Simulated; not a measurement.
# Optical response of CaS (Oldhamite), part 2 of 2

Wanted: where CaS (Oldhamite) starts to absorb, how strongly, and its refractive index. The cell comes from an older database entry, whose edges can differ from later determinations, mostly by under a per cent.

DFT, PBE, plane-wave PAW, default files, scalar-relativistic, independent-particle optical response without local fields.

So far. Step 2 (Ground state and bands): There is a gap, 2.35 eV on the path, so no carriers' term is needed. The cell is left with a pressure of 0.8 GPa, as it stands unrelaxed at this level.

The database entry behind the starting cell differs from later determinations by our own check (0.1 to 0.3 % short, probably kX units), so it need not match the best structure at ambient conditions.

## Step 3: Spectrum

The spectrum is a sum over vertical transitions between filled and empty bands at the fixed density, so many empty bands are needed.

This step: DFT, PBE, plane-wave PAW, default files, scalar-relativistic, independent-particle optical response without local fields.

File input.yaml:

```yaml
crystal:
  lattice:
    - [0.0, 2.843, 2.843]
    - [2.843, 0.0, 2.843]
    - [2.843, 2.843, 0.0]
  atoms:
    - { symbol: Ca, position: [0.0, 0.0, 0.0] }
    - { symbol: S, position: [0.5, 0.5, 0.5] }
kpoints:
  mp_grid: { grid: [7, 7, 7] }
scf:
  occupations: { method: fixed }
hamiltonian:
  xc: pbe
  pseudopotentials: { kind: paw }
output:
  optics:
    e_range: [0, 22]
    de: 0.05
    sigma: 0.15
    nscf_kmesh: { grid: [12, 12, 12] }
    bands: { spectra_wanted_up_to: 22 }
```

On the command line:

```bash
$ dft run input.yaml --threads 4 --pin off --max-ram 8192MiB --backend cpu --events-out ev --progress --plain --runs-dir out
```

Numbers of over 12 decimals in the logs are rounded to 6 here.

Output:

```text
[...]
Crystal: 2 atoms, lattice volume = 45.958 Å³
Basis set: ecut = 420 eV, 893 PW (Γ)
Bands: 12, of which v1, the nominal top of the filled ones, is band 8 counted from 1 (7 counted from 0)
Symmetry: 48 space group operations
[...]
k-points: 20 of 343
[...]
SCF iter   1: F=—  HF=-2723.260601 eV  |F-HF|=—  |Δ(HF+E_count)|=         —  Δρ=3.55e-4  dr2=3.37e-5  ethr=1.77e-3  ⟨swp⟩=4.5  Hψ=1352  notcnv=0  defer=10
[...]
SCF iter   9: F=-2723.260443 eV  HF=-2723.260443 eV  |F-HF|=1.00e-11  |Δ(HF+E_count)|=  3.73e-11  Δρ=1.09e-7  dr2=9.71e-12  ethr=1.00e-12  ⟨swp⟩=3.1  Hψ=1083  notcnv=0
SCF 1 converged in 9 iterations: F = -2723.260443 eV  dr2 = 9.71e-12
[...]
NSCF: frozen V_eff on 72 k-points
[...]
output.optics: what the bands over the 35 summed would add to eps1, eps2 and the energy-loss function is held between a lower and an upper bound (6 Lanczos steps). eps1, eps2 and their loss function (loss_summed_bands) are given on every row as the summed bands alone make them. Along an axis, on a row where the two bounds hold the loss function to about 1 % of the greater of itself and 0.5 % of |1/eps|, its cell (loss_completed) is given, with the completed eps1 and eps2 that it is formed of (a cell that is left empty reads nan in the table and null in the record). The two bounds hold it so along every axis on all 441 rows up to 22.000 eV. [rest of the remark cut]
SCF converged after 9 iterations
Free energy (F): -2723.260443 eV
[...]
Internal energy: -2723.260443 eV  (E = F + TS)
E sigma→0 (E₀):  -2723.260443 eV
Fermi energy:    6.018164 eV
[...]
--- Band table (eV; the first three rows and the last of 20) ---
  k-point 0: bands = [... 4 lower, -5.3171, 6.0182, 6.0182, 6.0182, 10.1814, 10.1814, 10.1814, 10.2022]
  k-point 1: bands = [... 4 lower, -5.1772, 5.1958, 5.7331, 5.7331, 10.1849, 10.4750, 10.4750, 11.1618]
  k-point 2: bands = [... 4 lower, -4.8423, 3.8822, 5.2272, 5.2272, 10.3965, 11.2043, 11.2043, 12.5424]
  k-point 19: bands = [... 4 lower, -4.5684, 4.0559, 4.1335, 4.7291, 10.4250, 11.3767, 12.2119, 12.5515]
```

The job ended after 5.2 s (4 threads of Arm Neoverse V2, shared host; peak memory 0.66 GiB; 19 s of CPU time).

This step gave:

```
electronic dielectric constant ε∞, mean over x, y and z (by symmetry where fewer were run)                                                          : 5.461
absorption onset, first axis (α over 10⁴ cm⁻¹, or the direct gap if that lies higher)                                                               : 3.161 eV
main peak of Im epsilon, first axis                                                                                                                 : 6.241 eV
centre of weight of the strongest loss peak in the window                                                                                           : 17.29 eV
photocurrent from vertical transitions in a film 500 nm thick on a perfect mirror (two passes), AM1.5G, no front reflection, all carriers collected : 1.162 mA/cm²
least direct gap on the mesh                                                                                                                        : 3.161 eV
bands summed                                                                                                                                        : 35
spectra valid up to                                                                                                                                 : 28.43 eV
program's estimate of the k-sum error in Im epsilon                                                                                                 : 0.22 %
electrons in the f-sum                                                                                                                              : 12.19
```

Table of Im ε, any direction by photon energy; read off at these points:

```
photon energy (eV)  Im ε, any direction
              2.50                    0
              3.00               0.0673
              3.50                 2.90
              4.00                 4.39
              4.50                 5.65
              5.00                 6.55
              5.50                 6.99
              6.00                 7.59
              6.25                 8.15
              6.50                 7.28
              7.00                 7.28
              7.50                 7.12
              8.00                 5.83
              8.50                 3.68
              9.00                 3.31
              9.50                 1.78
             10.00                 1.35
             10.50                 1.67
             11.00                 1.61
             11.50                 2.32
             12.00                 2.38
             12.50                 1.54
             13.00                0.951
             13.50                 0.95
             14.00                0.871
             14.50                0.838
             15.00                0.461
             15.50                0.606
             16.00                0.454
             16.50                0.409
             17.00                0.560
             17.50                0.162
             18.00                0.155
             18.50                0.204
             19.00                0.138
             19.50                0.117
             20.00                0.106
             20.50               0.0768
             21.00               0.0766
             21.50               0.0855
             22.00               0.0306
```

Table of Re ε, any direction by photon energy:

```
photon energy (eV)  Re ε, any direction
                 0                 5.46
                 1                 5.61
                 2                 6.15
                 3                 8.14
                 4                 8.38
                 5                 6.15
                 6                 3.97
                 7                 1.06
                 8                -2.23
                 9                -1.94
                10               -0.328
                11                0.267
                12               -0.573
                13               -0.531
                14               -0.218
                15              -0.0785
                16               0.0510
                17              -0.0224
                18                0.411
                19                0.523
                20                0.718
                21                0.909
                22                 1.09
```

Values under 1 per cm are given as 1. Absorption coefficient, any direction against photon energy:

```
photon energy (eV)  absorption coefficient, any direction (1/cm)
             0.000                                             1
             0.500                                             1
             1.000                                             1
             1.500                                             1
             2.000                                             1
             2.500                                             1
             3.000                                          3588
             3.500                                         1.7e5
             4.000                                         3.0e5
             4.500                                         4.6e5
             5.000                                         6.0e5
             5.500                                         7.5e5
             6.000                                         9.2e5
             6.500                                         1.1e6
             7.000                                         1.3e6
             7.500                                         1.4e6
             8.000                                         1.7e6
             8.500                                         1.5e6
             9.000                                         1.5e6
             9.500                                         1.4e6
            10.000                                         9.4e5
            10.500                                         1.0e6
            11.000                                         9.2e5
            11.500                                         1.3e6
            12.000                                         1.5e6
            12.500                                         1.5e6
            13.000                                         1.2e6
            13.500                                         1.1e6
            14.000                                         1.1e6
            14.500                                         1.2e6
            15.000                                         7.9e5
            15.500                                         8.2e5
            16.000                                         7.3e5
            16.500                                         5.4e5
            17.000                                         9.3e5
            17.500                                         2.9e5
            18.000                                         2.2e5
            18.500                                         2.6e5
            19.000                                         1.8e5
            19.500                                         1.4e5
            20.000                                         1.3e5
            20.500                                         89401
            21.000                                         85422
            21.500                                         94718
            22.000                                         32606
```

The reflectivity at normal incidence, any direction has structure finer than the step of the table below, so its rows give means over 1 eV, whole bins alone (the curve runs from 0 to 22 eV). Peaks (eV: height): 9.6: 47.7, 12.7: 41.8, 14.7: 32.6, 17.1: 25.3.

Reflectivity at normal incidence, any direction against photon energy; means over each step:

```
photon energy (eV)  reflectivity at normal incidence, any direction (%)
                 1                                                 16.5
                 2                                                 18.2
                 3                                                 23.3
                 4                                                 27.3
                 5                                                 28.7
                 6                                                 31.6
                 7                                                 33.6
                 8                                                 41.9
                 9                                                 43.4
                10                                                 30.7
                11                                                 17.9
                12                                                 29.0
                13                                                 33.9
                14                                                 24.6
                15                                                 24.1
                16                                                 15.8
                17                                                 15.8
                18                                                 5.77
                19                                                 2.56
                20                                                0.814
                21                                                0.143
```

The refractive index n and extinction k by photon energy:

```
photon energy (eV)      n       k
                 0   2.34       0
                 1   2.37       0
                 2   2.48       0
                 3   2.85  0.0118
                 4   2.99   0.735
                 5   2.75    1.19
                 6   2.50    1.52
                 7   2.05    1.77
                 8   1.42    2.06
                 9  0.974    1.70
                10  0.727   0.926
                11  0.974   0.826
                12  0.969    1.23
                13  0.528   0.900
                14  0.583   0.747
                15  0.441   0.522
                16  0.504   0.450
                17  0.519   0.540
                18  0.652   0.119
                19  0.729  0.0943
                20  0.850  0.0624
                21  0.954  0.0401
                22   1.05  0.0146
```

At chosen wavelengths:

```
wavelength (nm)     n      k  R (%)        1/α
           1550  2.36  0.000   16.3  over 1 mm
            800  2.42  0.000   17.2  over 1 mm
            450  2.69  0.000   21.0  over 1 mm
            405  2.92  0.036   24.0     889 nm
            365  3.06  0.397   26.5      73 nm
            308  2.99  0.751   27.4      33 nm
            248  2.75  1.191   29.0      17 nm
```

Rows near the edge hang on the gap, which this functional as a rule makes too small, and phonon-assisted absorption is left out.

A film 1 µm thick would pass 68 % of daylight and look colourless, dimmed by reflection in transmission (x = 0.319, y = 0.338).

The f-sum over the summed bands holds 12.2 of the cell's 16 electrons outside the frozen cores, 8 of which lie in bands more than 12 eV below the Fermi level, whose transitions come at higher energies. Up to 22 eV the strength has a mean oscillator energy of 7.1 eV, close to the main peak.

## Step 4: Static response with local fields

A static field by perturbation theory: the induced potential is included, and the Born charges come with it.

This step: DFT, PBE, plane-wave PAW, default files, scalar-relativistic, static field response by perturbation theory with local fields.

input.yaml, the sections that differ from step 3:

```yaml
dielectric: {}
# crystal, kpoints, scf, hamiltonian: as in step 3
# output: removed
```

Output:

```text
[...]
Crystal: 2 atoms, lattice volume = 45.958 Å³
Basis set: ecut = 420 eV, 893 PW (Γ), exchange–correlation on 54×54×54 points (8 copies of the dense FFT grid, shifted against one another)
Bands: 12, of which v1, the nominal top of the filled ones, is band 8 counted from 1 (7 counted from 0)
Symmetry: 48 space group operations
k-points: 40 of 343 (irreducible under 8 space group operations, time reversal used)
[...]
SCF iter   1: F=—  HF=-2723.260604 eV  |F-HF|=—  |Δ(HF+E_count)|=         —  Δρ=3.69e-4  dr2=3.95e-5  ethr=1.77e-3  ⟨swp⟩=4.4  Hψ=2711  notcnv=0  defer=20
[...]
SCF iter   9: F=-2723.260436 eV  HF=-2723.260436 eV  |F-HF|=2.00e-11  |Δ(HF+E_count)|=  1.07e-10  Δρ=1.66e-7  dr2=2.34e-11  ethr=1.00e-12  ⟨swp⟩=4.5  Hψ=2009  notcnv=0
SCF 1 converged in 9 iterations: F = -2723.260436 eV  dr2 = 2.34e-11
[...]
DFPT response loops at Γ: preconditioner auto → none (the input reference at scf.mixing.eps_inf says where Resta's filter doesn't serve); β = 0.50; Broyden in place of MSR1
── the response to a field inside a basis, on 8×8×8 k-points: an SCF that follows is theirs, and a resumed run solves both again ──
Bands: 9, of which v1, the nominal top of the filled ones, is band 8 counted from 1 (7 counted from 0)
k-points: 60 of 512 (irreducible under 12 space group operations)
[...]
Eigensolver: Dense (60 Hₖ)
SCF iter   1: F=—  HF=-2723.258946 eV  |F-HF|=—  |Δ(HF+E_count)|=         —  Δρ=7.99e-5  dr2=5.22e-7  ethr=1.00e-1
[...]
SCF iter   3: F=-2723.258948 eV  HF=-2723.258948 eV  |F-HF|=1.05e-8  |Δ(HF+E_count)|=   4.96e-7  Δρ=6.30e-6  dr2=2.33e-8  ethr=7.16e-10
SCF 1 converged in 3 iterations: F = -2723.258948 eV  dr2 = 2.33e-8
[...]
SCF converged after 9 iterations
Free energy (F): -2723.260436 eV
[...]
Internal energy: -2723.260436 eV  (E = F + TS)
E sigma→0 (E₀):  -2723.260436 eV
Fermi energy:    6.018163 eV
[...]
--- Band table (eV; the first three rows and the last of 40) ---
  k-point 0: bands = [... 4 lower, -5.3171, 6.0182, 6.0182, 6.0182, 10.1814, 10.1814, 10.1814, 10.2022]
  k-point 1: bands = [... 4 lower, -5.1772, 5.1958, 5.7331, 5.7331, 10.1849, 10.4751, 10.4751, 11.1618]
  k-point 2: bands = [... 4 lower, -4.8423, 3.8822, 5.2272, 5.2272, 10.3965, 11.2043, 11.2043, 12.5424]
  k-point 39: bands = [... 4 lower, -4.5684, 4.0559, 4.1335, 4.7291, 10.4250, 11.3767, 12.2119, 12.5515]
--- Dielectric response (ions clamped): 3 representative field directions + reference, inside a basis on a mesh of 512 k-points (Σ response iterations 12) ---
  ε∞ (high-frequency dielectric tensor):
        5.016301    -0.000000    -0.000000
       -0.000000     5.016301     0.000000
       -0.000000     0.000000     5.016301
  Born effective charges Z* (e; rows j = field, columns β = displacement):
    site 0:
         2.36155    0.00000   -0.00000
         0.00000    2.36155   -0.00000
        -0.00000   -0.00000    2.36155
    site 1:
        -2.36155   -0.00000    0.00000
        -0.00000   -2.36155    0.00000
         0.00000    0.00000   -2.36155
  Z* charge neutrality: 6.156e-4 e pre-enforcement
  solved inside a basis spanned on kpoints, on 8×8×8 k-points, its susceptibility summed on 12×12×12: ε∞ is read to err by 1.2e-2, Z* by 1.1e-2 e (field_mesh: kpoints solves on kpoints); Z* is corrected for what the basis lacks
```

It took 6.3 s on 4 threads; peak memory 0.39 GiB.

Read-outs, printed or worked out from the files:

```
electronic dielectric constant ε∞, mean over x, y and z (by symmetry where fewer were run) : 5.016
```

ε∞ with local fields:

```
5.02 0.00 0.00
0.00 5.02 0.00
0.00 0.00 5.02
```

Diagonal elements. Born, by row:

```
atom  Z*xx (e)  Z*yy (e)  Z*zz (e)
 Ca1     2.362     2.362     2.362
  S2    -2.362    -2.362    -2.362
```

Mean Born charges are Ca +2.36 and S -2.36, against formal valences of +2 and -2. The largest lies a little above its ionic value.

## Step 5: Summary of results

- gap on the path: 2.35 eV
- least direct gap on the path: 3.16 eV
- electronic dielectric constant ε∞, mean over x, y and z (by symmetry where fewer were run) (independent particles): 5.46
- absorption onset, first axis (α over 10⁴ cm⁻¹, or the direct gap if that lies higher): 3.16 eV
- main peak of Im epsilon, first axis: 6.24 eV
- centre of weight of the strongest loss peak in the window, first axis: 17.3 eV
- photocurrent from vertical transitions in a film 500 nm thick on a perfect mirror (two passes), AM1.5G, no front reflection, all carriers collected: 1.16 mA/cm²
- electronic dielectric constant ε∞, mean over x, y and z (by symmetry where fewer were run) (static response with local fields): 5.02

At this level (PBE, independent particles) CaS has ε∞ = 5.46 (5.02 with local fields) and n = 2.36 at 1550 nm; absorption sets in near 3.2 eV, and Im ε peaks at 6.2 eV. The gap is indirect (2.35 eV), so absorption without phonons can begin only at the direct gap of 3.16 eV. Lines 0.15 eV wide carry a tail of absorption under the direct gap, past the threshold already at 3.06 eV. Absorption passes 10⁴ cm⁻¹ from the direct gap on, 3.16 eV, inside the visible range. The strongest loss structure up to 22 eV has its centre of weight at 17.3 eV; a free-electron gas of the 12.2 electrons in the f-sum would put its plasmon at 19.1 eV. The f-sum over the summed bands holds 12.2 of the cell's 16 electrons outside the frozen cores, 8 of which lie in bands more than 12 eV below the Fermi level, whose transitions come at higher energies. Up to 22 eV the strength has a mean oscillator energy of 7.1 eV, close to the main peak. A film 1 µm thick would pass 68 % of daylight and look colourless, dimmed by reflection in transmission (x = 0.319, y = 0.338). With local fields and the functional's kernel the static response is 5.02 against 5.46 for independent particles (-8 %). In the base spectrum excitons and phonon-assisted transitions are missing, and so are local fields; PBE gaps are as a rule too small, which pulls the onset down and ε∞ up. In the base run ε includes the program's bounded estimate of what the bands above those summed add.

[Logs are printed without paths, hosts, clocks, repeated set-up lines and the standing remarks that a program may print on its own settings, such as how far it seeks lower states.]

[Hosts, paths, dates, database ids (printed as entryN), source tags and the programs' standing remarks are cut or masked in the printed files.]
